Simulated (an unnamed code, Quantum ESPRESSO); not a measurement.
# Gd (Gadolinium): faulty phonon inputs

Wanted: the program's answer to mistakes in the inputs for Gd (Gadolinium).

Calculated with Quantum ESPRESSO 7.5; DFT PBE, scalar-relativistic, plane waves, PseudoDojo norm-conserving, 4f in core pseudopotentials.

Report form: the programs' logs are mostly left out.

## 1. Starting point

The structure is hexagonal, space group P6_3/mmc (No. 194). The conventional cell has a = 3.624 Å, b = 3.624 Å, c = 5.705 Å, α = 90.00°, β = 90.00°, γ = 120.00°. Nearest to Gd lie 12 Gd at 3.54 to 3.62 Å.

## 2. Self-consistent run for the response

The response is built on this ground state, so it is converged far tighter than an energy would need. Occupations are smeared.

File scf.in:

```
 &control
    calculation='scf',
    prefix='x',
    outdir='./tmp',
    pseudo_dir='./pseudo',
    tprnfor=.true.,
    tstress=.true.,
 /
 &system
    ibrav=4,
    celldm(1)=6.84821161,
    celldm(3)=1.57423461,
    nat=2,
    ntyp=1,
    ecutwfc=44.0,
    occupations='smearing',
    smearing='mv',
    degauss=0.02,
 /
 &electrons
    conv_thr=1.0d-12,
    mixing_beta=0.7,
    electron_maxstep=100,
 /
ATOMIC_SPECIES
 Gd    157.2500  Gd.upf
ATOMIC_POSITIONS crystal
 Gd     0.333333333   0.666666667   0.250000000
 Gd     0.666666667   0.333333333   0.750000000
K_POINTS automatic
 12 12 6 0 0 0
```

Command:

```
> OMP_NUM_THREADS=1 mpirun -n 4 pw.x -nk 4 -in scf.in > scf.out
```

It took 16 s on 4 MPI ranks of Arm Neoverse V1, shared host; 62 s of CPU time.

Read from the output:

- volume per atom: 32.44 Å³
- pressure: -0.04900 GPa
- gap on the k-mesh: 0 eV

The cell stands at -0.049 GPa, close enough for phonons.

## 3. Zone-centre response

At q = 0 one unit cell holds all displacements; symmetry groups them into irreducible representations that are solved one by one. With smeared occupations no response to a homogeneous field can be asked.

File ph.in:

```
phonons
 &inputph
    prefix='x',
    outdir='./tmp',
    fildyn='g.dyn',
    tr2_ph=1.0d-18,
    alpha_mix(1)=0.4,
    nmix_ph=8,
 /
0.000000000 0.000000000 0.000000000
```

Command:

```
> OMP_NUM_THREADS=1 mpirun -n 4 ph.x -nk 4 -in ph.in > ph.out
```

It took 3.3 min on 4 MPI ranks.

This step gave:

```
largest acoustic frequency at the zone centre before the sum rule : 0.42 cm⁻¹
highest optical zone-centre mode (no LO-TO term)                  : 101.6 cm⁻¹
lowest optical zone-centre mode                                   : 60.39 cm⁻¹
```

The acoustic modes at Γ come out as far as 0.4 cm⁻¹ from zero, where they should vanish, a small numerical error.

## 4. Ground state: a cutoff far too low

A fault is put into the input on purpose.

Edit scf.in of step 2 so:

```diff
@@ -14,3 +14,3 @@
     ntyp=1,
-    ecutwfc=44.0,
+    ecutwfc=14.0,
     occupations='smearing',
@@ -20,5 +20,5 @@
  &electrons
-    conv_thr=1.0d-12,
+    conv_thr=1.0d-10,
     mixing_beta=0.7,
-    electron_maxstep=100,
+    electron_maxstep=60,
  /
```

Command:

```
> OMP_NUM_THREADS=1 mpirun -n 4 pw.x -nk 4 -in scf.in > scf.out
```

Run time: 3.4 s. Hardware: 4 MPI ranks.

The program raised no error, yet the settings are not those of a careful run.

The fault: a cutoff far too low; the pressure is -396.9 GPa against -0.04900 GPa in the sound run.

The basis can't describe the potentials; the cutoff belongs at or above the value recommended for the files.

## 5. Linear response at Γ: a cutoff far too low

The response is run on the faulty ground state of the step before.

It starts from a fresh copy of the ground state of step 4.

File ph.in:

```
phonons
 &inputph
    prefix='x',
    outdir='./tmp',
    fildyn='b.dyn',
    tr2_ph=1.0d-18,
    alpha_mix(1)=0.4,
    nmix_ph=8,
    niter_ph=50,
 /
0.000000000 0.000000000 0.000000000
```

Command:

```
> OMP_NUM_THREADS=1 mpirun -n 4 ph.x -nk 4 -in ph.in > ph.out
```

Wall time 42 s (4 MPI ranks); 2.8 min of CPU time.

The program raised no error, yet the settings are not those of a careful run.

The fault: a cutoff far too low; the modes run from -151 to 13 cm⁻¹, where the sound run has 0 to 102 cm⁻¹.

The basis can't describe the potentials; the cutoff belongs at or above the value recommended for the files.

## 6. Self-consistent run for the response: one k-point

Edit scf.in of step 4 so:

```diff
@@ -14,3 +14,3 @@
     ntyp=1,
-    ecutwfc=14.0,
+    ecutwfc=44.0,
     occupations='smearing',
@@ -30,2 +30,2 @@
 K_POINTS automatic
- 12 12 6 0 0 0
+ 1 1 1 0 0 0
```

Command:

```
> OMP_NUM_THREADS=1 mpirun -n 4 pw.x -nk 1 -in scf.in > scf.out
```

Wall time 1.3 s (4 MPI ranks).

The run ended normally, but on settings that are not sound.

The fault: one k-point; the pressure is 20.54 GPa against -0.04900 GPa in the sound run.

One point can't stand for the zone of a small cell; the mesh has to be converged.

## 7. Linear response at Γ: one k-point

It starts from a fresh copy of the ground state of step 6.

ph.in is that of step 5.

Command:

```
> OMP_NUM_THREADS=1 mpirun -n 4 ph.x -nk 1 -in ph.in > ph.out
```

Wall time 5.5 s (4 MPI ranks).

The program raised no error, yet the settings are not those of a careful run.

The fault: one k-point; the modes run from -233 to 57 cm⁻¹, where the sound run has 0 to 102 cm⁻¹.

One point can't stand for the zone of a small cell; the mesh has to be converged.

## 8. Outcome

- A cutoff far too low (pw.x): ran to the end; the pressure is -396.9 GPa against -0.04900 GPa in the sound run
- A cutoff far too low (ph.x): ran to the end; the modes run from -151 to 13 cm⁻¹, where the sound run has 0 to 102 cm⁻¹
- One k-point (pw.x): ran to the end; the pressure is 20.54 GPa against -0.04900 GPa in the sound run
- One k-point (ph.x): ran to the end; the modes run from -233 to 57 cm⁻¹, where the sound run has 0 to 102 cm⁻¹

What this shows: It runs on without an error for a cutoff far too low and one k-point; there the results, not the exit status, have to be read.

[Host names and launcher messages were left out of these logs when they were recorded.]

[Logs are printed without paths, hosts, clocks, repeated set-up lines and the standing remarks that a program may print on its own settings, such as how far it seeks lower states.]

[Hosts, paths, dates, database ids (printed as entryN), source tags and the programs' standing remarks are cut or masked in the printed files.]
